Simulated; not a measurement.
Consider Cs2SnBr6 (Fm-3m).

```cif
data_structure
_symmetry_space_group_name_H-M 'P 1'
_symmetry_Int_Tables_number 1
_cell_length_a 7.6555
_cell_length_b 7.6555
_cell_length_c 7.6555
_cell_angle_alpha 60.000
_cell_angle_beta 60.000
_cell_angle_gamma 60.000
_cell_volume 317.25
loop_
_atom_site_label
_atom_site_type_symbol
_atom_site_fract_x
_atom_site_fract_y
_atom_site_fract_z
_atom_site_occupancy
Cs1 Cs 0.75000 0.75000 0.75000 1
Cs2 Cs 0.25000 0.25000 0.25000 1
Sn3 Sn 0.00000 0.00000 0.00000 1
Br4 Br 0.24148 0.24148 0.75852 1
Br5 Br 0.75852 0.75852 0.24148 1
Br6 Br 0.75852 0.24148 0.24148 1
Br7 Br 0.24148 0.75852 0.24148 1
Br8 Br 0.24148 0.75852 0.75852 1
Br9 Br 0.75852 0.24148 0.75852 1
```

Geometry: measured lattice cell, ions relaxed with LDA; the structure entry is the Materials Project's. The runs that relaxed it are not among those shown. Spin-orbit coupling is left out unless a run names it. PAW set soft_2, made with PBE.

Gaps computed with an electronic-structure code without a self-energy: LDA 1.21 eV, LDA+SOC 1.12 eV and HSE06 2.49 eV. The mean ε∞ by LDA perturbation theory is 3.65.

Question: What gap should G0W0 on LDA give (2×2×2 mesh, 946 empty bands, screening to 120 eV, default PAW files)?

About 3.05 eV: on its mesh the run moves the gap from 1.20 eV by +1.85 eV. Among the scalar-relativistic levels given, HSE06 is nearest (−0.56 eV). One-shot corrections scale roughly with one over ε∞, here 0.27. Spin-orbit coupling is not in that value; its −0.09 eV at the LDA level would bring it to about 2.96 eV. Bands and cutoff are finite, so the gap is not at the basis limit. The miss can reach some tenths of an eV and take either sign; the mesh is an error of its own. The 2×2×2 mesh is coarse for this cell (its supercell is 15 Å along the shortest edge). The RPA ε∞ on it, from the LDA start, is 4.10; such meshes misread the long-range screening, most where the gap is narrow. The many-body steps are scalar-relativistic: spin-orbit coupling is not in them.

Wall times in the study that this comes from, which may hold more runs than are used here (Cs2SnBr6, 9 atoms, cutoff 420 eV), all on 1 × NVIDIA GB200 (shared by up to 2 runs) with 24 threads of Arm Neoverse V2, shared host:

| run | level | k-mesh | empty bands | screening cutoff | frequencies | wall time |
| --- | --- | --- | --- | --- | --- | --- |
| SCF and bands | LDA | 4×4×4 | – | – | – | 1.6 s |
| G0W0 | LDA | 2×2×2 | 946 | 120 eV | contour deformation | 3.9 s |
| SCF and bands | HSE06 | 2×2×2 | – | – | – | 5.3 s |
| SCF and bands | LDA, spin-orbit | 4×4×4 | – | – | – | 1.7 s |
| dielectric response | LDA | 4×4×4 | – | – | – | 7.9 s |

[Paths, hosts, dates, memory and timing lines, banners, echoed tables and standing remarks are left out of the program output.]

[Logs are printed without paths, hosts, clocks, repeated set-up lines and the standing remarks that a program may print on its own settings, such as how far it seeks lower states.]

[Runs of the session that timed out or met a known fault of the program may be left out.]

[Cells called generated may have been cut or substituted from an entry of the Crystallography Open Database or the Materials Project.]

[Hosts, paths, dates, database ids (printed as entryN), source tags and the programs' standing remarks are cut or masked in the printed files.]
